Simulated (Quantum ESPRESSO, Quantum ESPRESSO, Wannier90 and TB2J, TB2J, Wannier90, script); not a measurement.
## VS2: a test of exchange couplings that could not be completed

Aim: exchange couplings of VS2 from a Wannier model, and a test of them on the energies of other orders.

Program: Quantum ESPRESSO, Wannier90 and TB2J. Level of theory: PBE with U = 3.2 eV on V, plane waves, collinear spins. Results are calculated unless marked as measured.

Most raw output is cut from this account.

## (1) Set-up

Symmetry: P-3m1, No. 164, trigonal system. Conventional cell: a = 3.270 Å, b = 3.270 Å, c = 5.933 Å, α = 90.00°, β = 90.00°, γ = 120.00°. Nearest to V lie 6 S at 2.36 Å. Nearest to S lie 3 V at 2.36 Å. Farther neighbours and most contacts between anions are not listed.

The cell is taken from the Materials Project. The cell comes from a database of computed structures and need not be a phase that has been made.

## (2) Self-consistent run

Isotropic couplings come from the two spin channels of a collinear state, so this run has no spin–orbit coupling. It also sets the energy scale for the windows.

Starting order: parallel moments.

scf.in reads:

```
&control
  calculation = 'scf', prefix = 'w', outdir = './tmp', pseudo_dir = './pseudo'
/
&system
  ibrav = 0, nat = 3, ntyp = 2
  ecutwfc = 71
  occupations = 'smearing', smearing = 'fd', degauss = 0.003675
  nbnd = 21
  nspin = 2
  starting_magnetization(1) = 0.231
/
&electrons
  conv_thr = 1e-09, mixing_beta = 0.1, mixing_mode = 'plain', electron_maxstep = 100
/
CELL_PARAMETERS angstrom
 3.26966523 0.00000000 0.00000000
 -1.63483261 2.83161315 0.00000000
 0.00000000 0.00000000 5.93307177
ATOMIC_SPECIES
 V 1.0 V.upf
 S 1.0 S.upf
ATOMIC_POSITIONS crystal
 V 0.00000000 0.00000000 0.00000000
 S 0.66666667 0.33333333 0.76062333
 S 0.33333333 0.66666667 0.23937667
K_POINTS automatic
 5 5 3 0 0 0
HUBBARD ortho-atomic
 U V-3d 3.2
```

Started as:

```
$ OMP_NUM_THREADS=1 mpirun -n 4 pw.x -nk 4 -in scf.in > scf.out
```

Wall time 19 s (4 MPI ranks of AMD EPYC 9R14 (Zen 4), shared host).

Read from the output:

```yaml
fermi_energy: 8.199 eV
magnetization: 1.14 μB
absolute_magnetization: 2.24 μB
```

Spin moment in the sphere by atom:

```
atom  spin moment in the sphere (μB)
  V1                            1.41
  S2                           -0.22
  S3                           -0.22
```

The run ends ferromagnetic, in the typed pattern.

## (3) States on the Wannier mesh

This interface needs every point of a uniform mesh, without symmetry, and many empty states for the outer window.

nscf.in reads:

```
&control
  calculation = 'nscf', prefix = 'w', outdir = './tmp', pseudo_dir = './pseudo', verbosity = 'low'
/
&system
  ibrav = 0, nat = 3, ntyp = 2
  ecutwfc = 71
  occupations = 'smearing', smearing = 'fd', degauss = 0.003675
  nbnd = 27
  nspin = 2
  starting_magnetization(1) = 0.231
  nosym = .true., noinv = .true.
/
&electrons
  conv_thr = 1e-09, mixing_beta = 0.1, mixing_mode = 'plain', electron_maxstep = 100, diago_full_acc = .true.
/
CELL_PARAMETERS angstrom
 3.26966523 0.00000000 0.00000000
 -1.63483261 2.83161315 0.00000000
 0.00000000 0.00000000 5.93307177
ATOMIC_SPECIES
 V 1.0 V.upf
 S 1.0 S.upf
ATOMIC_POSITIONS crystal
 V 0.00000000 0.00000000 0.00000000
 S 0.66666667 0.33333333 0.76062333
 S 0.33333333 0.66666667 0.23937667
K_POINTS crystal
75
 0.0000000000 0.0000000000 0.0000000000 0.01333333
 0.0000000000 0.0000000000 0.3333333333 0.01333333
 0.0000000000 0.0000000000 0.6666666667 0.01333333
 ... (the rest of the uniform mesh)
HUBBARD ortho-atomic
 U V-3d 3.2
```

Started as:

```
$ OMP_NUM_THREADS=1 mpirun -n 4 pw.x -nk 4 -in nscf.in > nscf.out
```

Run time: 30 s. Hardware: 4 MPI ranks; 2 min of CPU time.

## (4) The interface to Wannier90, spin up

Overlaps and projections are written for Wannier90; the same call with spin_component = 'down' serves the other channel.

pw2wan.in reads:

```
&inputpp
  outdir = './tmp', prefix = 'w', seedname = 'w_up'
  write_mmn = .true., write_amn = .true., spin_component = 'up'
/
```

Started as:

```
$ OMP_NUM_THREADS=1 mpirun -n 4 pw2wannier90.x -in pw2wan.in > pw2wannier90_up.out
```

Wall time 9.4 s (4 MPI ranks); 36 s of CPU time.

## (5) Wannier90, spin up

The subspace is chosen for smoothness across the zone with the frozen states kept; with no localisation steps the functions are the projections of the trial orbitals on that subspace.

w_up.win reads:

```
num_wann = 14
num_bands = 23
exclude_bands = 1-4
dis_win_max = 21.45
dis_froz_max = 11.2
dis_num_iter = 200
dis_conv_tol = 1e-7
dis_mix_ratio = 0.8
num_iter = 0
conv_tol = 1e-6
conv_window = 4
num_print_cycles = 50
guiding_centres = true
write_hr = true
write_xyz = true
begin projections
f=0.000000,0.000000,0.000000:s;d
f=0.666667,0.333333,0.760623:s;p
f=0.333333,0.666667,0.239377:s;p
end projections
begin unit_cell_cart
ang
 3.26966523 0.00000000 0.00000000
 -1.63483261 2.83161315 0.00000000
 0.00000000 0.00000000 5.93307177
end unit_cell_cart
begin atoms_frac
V 0.00000000 0.00000000 0.00000000
S 0.66666667 0.33333333 0.76062333
S 0.33333333 0.66666667 0.23937667
end atoms_frac
mp_grid = 5 5 3
begin kpoints
 0.0000000000 0.0000000000 0.0000000000
 0.0000000000 0.0000000000 0.3333333333
 0.0000000000 0.0000000000 0.6666666667
 ... (the rest of the uniform mesh)
end kpoints
```

Started as:

```
$ OMP_NUM_THREADS=1 mpirun -n 4 wannier90.x w_up > wannier90_up.out
```

Wannier90's subspace iteration was stopped at its cap, which is common practice; the check of the interpolation is the first test of the model.

Read from the output:

```yaml
gauge_invariant_spread: 13.85 Å²
diagonal_spread: 0.2744 Å²
off_diagonal_spread: 5.839 Å²
total_spread: 19.96 Å²
```

Interpolated by postw90 (geninterp) along a path through the zone, the model misses the run's bands near the Fermi energy by 14 meV r.m.s. (70 meV at most).

## (6) Wannier90, spin down

w_dn.win is the same file as w_up.win; the overlaps are those of the other spin channel.

Started as:

```
$ OMP_NUM_THREADS=1 mpirun -n 4 wannier90.x w_dn > wannier90_dn.out
```

Wannier90's subspace iteration was stopped at its cap, which is common practice; the check of the interpolation is the first test of the model.

This step gave:

```
gauge-invariant spread : 14.04 Å²
diagonal spread        : 0.3820 Å²
off-diagonal spread    : 5.841 Å²
total spread           : 20.26 Å²
```

Interpolated by postw90 (geninterp) along a path through the zone, the model misses the run's bands near the Fermi energy by 7.4 meV r.m.s. (24 meV at most).

## (7) Couplings by TB2J

Started as:

```
$ OMP_NUM_THREADS=1 wann2J.py --posfile POSCAR --efermi 8.1991 --kmesh 9 9 5 --elements V --prefix_up w_up --prefix_down w_dn --emin -15.5 --nz 60 --rcut 8 --np 1 --output_path TB2J_results > tb2j.out
```

The first shells as TB2J gives them (meV; mean, least and largest), not tested:

```
pair  distance (Å)  pairs  mean  least  largest
 V-V         3.270      6  10.2   8.71     11.0
 V-V         5.663      6  1.53   1.47     1.59
 V-V         5.933      2  1.13   1.13     1.13
 V-V         6.539      6  1.23  0.931     1.38
```

## (8) Order ferro +

order.in reads:

```
&control
  calculation = 'scf', prefix = 'w', outdir = './tmp', pseudo_dir = './pseudo'
/
&system
  ibrav = 0, nat = 3, ntyp = 2
  ecutwfc = 71
  occupations = 'smearing', smearing = 'fd', degauss = 0.003675
  nspin = 2
  starting_magnetization(1) = 0.231
/
&electrons
  conv_thr = 1e-07, mixing_beta = 0.25, mixing_mode = 'local-TF', electron_maxstep = 100
/
CELL_PARAMETERS angstrom
 3.26966523 0.00000000 0.00000000
 -1.63483261 2.83161315 0.00000000
 0.00000000 0.00000000 5.93307177
ATOMIC_SPECIES
 V 1.0 V.upf
 S 1.0 S.upf
ATOMIC_POSITIONS crystal
 V 0.00000000 0.00000000 0.00000000
 S 0.66666667 0.33333333 0.76062333
 S 0.33333333 0.66666667 0.23937667
K_POINTS automatic
 11 11 5 0 0 0
HUBBARD ortho-atomic
 U V-3d 3.2
```

Started as:

```
$ OMP_NUM_THREADS=1 mpirun -n 4 pw.x -nk 4 -in order.in > order.out
```

Run time: 34 s. Hardware: 4 MPI ranks; 2.3 min of CPU time.

The run ends ferromagnetic, with a largest moment of 1.24 μB and -0.019 eV an atom from the first run.

## (9) Order antiferro q=(0,1/2,1/2) +−

order.in reads:

```
&control
  calculation = 'scf', prefix = 'w', outdir = './tmp', pseudo_dir = './pseudo'
/
&system
  ibrav = 0, nat = 6, ntyp = 3
  ecutwfc = 71
  occupations = 'smearing', smearing = 'fd', degauss = 0.003675
  nspin = 2
  starting_magnetization(1) = 0.231
  starting_magnetization(2) = -0.231
/
&electrons
  conv_thr = 1e-07, mixing_beta = 0.25, mixing_mode = 'local-TF', electron_maxstep = 100
/
CELL_PARAMETERS angstrom
 3.26966523 0.00000000 0.00000000
 -3.26966523 5.66322630 0.00000000
 -1.63483261 2.83161315 5.93307177
ATOMIC_SPECIES
 V1 1.0 V.upf
 V2 1.0 V.upf
 S 1.0 S.upf
ATOMIC_POSITIONS crystal
 V1 0.00000000 0.00000000 0.00000000
 V2 0.00000000 0.50000000 0.00000000
 S 0.66666667 0.78635500 0.76062333
 S 0.66666667 0.28635500 0.76062333
 S 0.33333333 0.21364500 0.23937667
 S 0.33333333 0.71364500 0.23937667
K_POINTS automatic
 11 11 11 0 0 0
HUBBARD ortho-atomic
 U V1-3d 3.2
 U V2-3d 3.2
```

The job ended after 19 min (4 MPI ranks; 75 min of CPU time).

The run ends antiferromagnetic, with a largest moment of 1.35 μB and -0.030 eV an atom from the first run.

## (10) Order antiferro q=(0,0,1/2) +−

This run holds the same structure in another cell (b 6.539 → 3.270 Å, c 6.774 → 11.866 Å, α 61.1 → 90.0°, β 104.0 → 90.0°).

Changes to order.in since step 9:

```diff
@@ -16,4 +16,4 @@
  3.26966523 0.00000000 0.00000000
- -3.26966523 5.66322630 0.00000000
- -1.63483261 2.83161315 5.93307177
+ -1.63483261 2.83161315 0.00000000
+ 0.00000000 0.00000000 11.86614354
 ATOMIC_SPECIES
@@ -24,9 +24,9 @@
  V1 0.00000000 0.00000000 0.00000000
- V2 0.00000000 0.50000000 0.00000000
- S 0.66666667 0.78635500 0.76062333
- S 0.66666667 0.28635500 0.76062333
- S 0.33333333 0.21364500 0.23937667
- S 0.33333333 0.71364500 0.23937667
+ V2 0.00000000 0.00000000 0.50000000
+ S 0.66666667 0.33333333 0.38031167
+ S 0.66666667 0.33333333 0.88031167
+ S 0.33333333 0.66666667 0.11968834
+ S 0.33333333 0.66666667 0.61968833
 K_POINTS automatic
- 11 11 11 0 0 0
+ 11 11 3 0 0 0
 HUBBARD ortho-atomic
```

Elapsed: 2.6 min, on 4 MPI ranks; 10 min of CPU time.

The run ends antiferromagnetic, with a largest moment of 1.36 μB and -0.001 eV an atom from the first run.

## (11) Summary of results

* test of the couplings: not completed

**Reading.** The rerun of the first order ended in another state than the one about which the couplings were taken, so the energies have no common zero.

[Logs and program files are shortened in this print: banners, set-up blocks, solver, clock and traceback lines can be left out without a mark of their own.]

[Logs are printed without paths, hosts, clocks, repeated set-up lines and the standing remarks that a program may print on its own settings, such as how far it seeks lower states.]

[Hosts, paths, dates, database ids (printed as entryN), source tags and the programs' standing remarks are cut or masked in the printed files.]

[Where a cell is said to come from a database of computed structures, the database is the Materials Project.]

[Lattice constants of own cells that a recipe calls measured were typed without a cited source.]

[This study's Quantum ESPRESSO runs used version 7.5.]
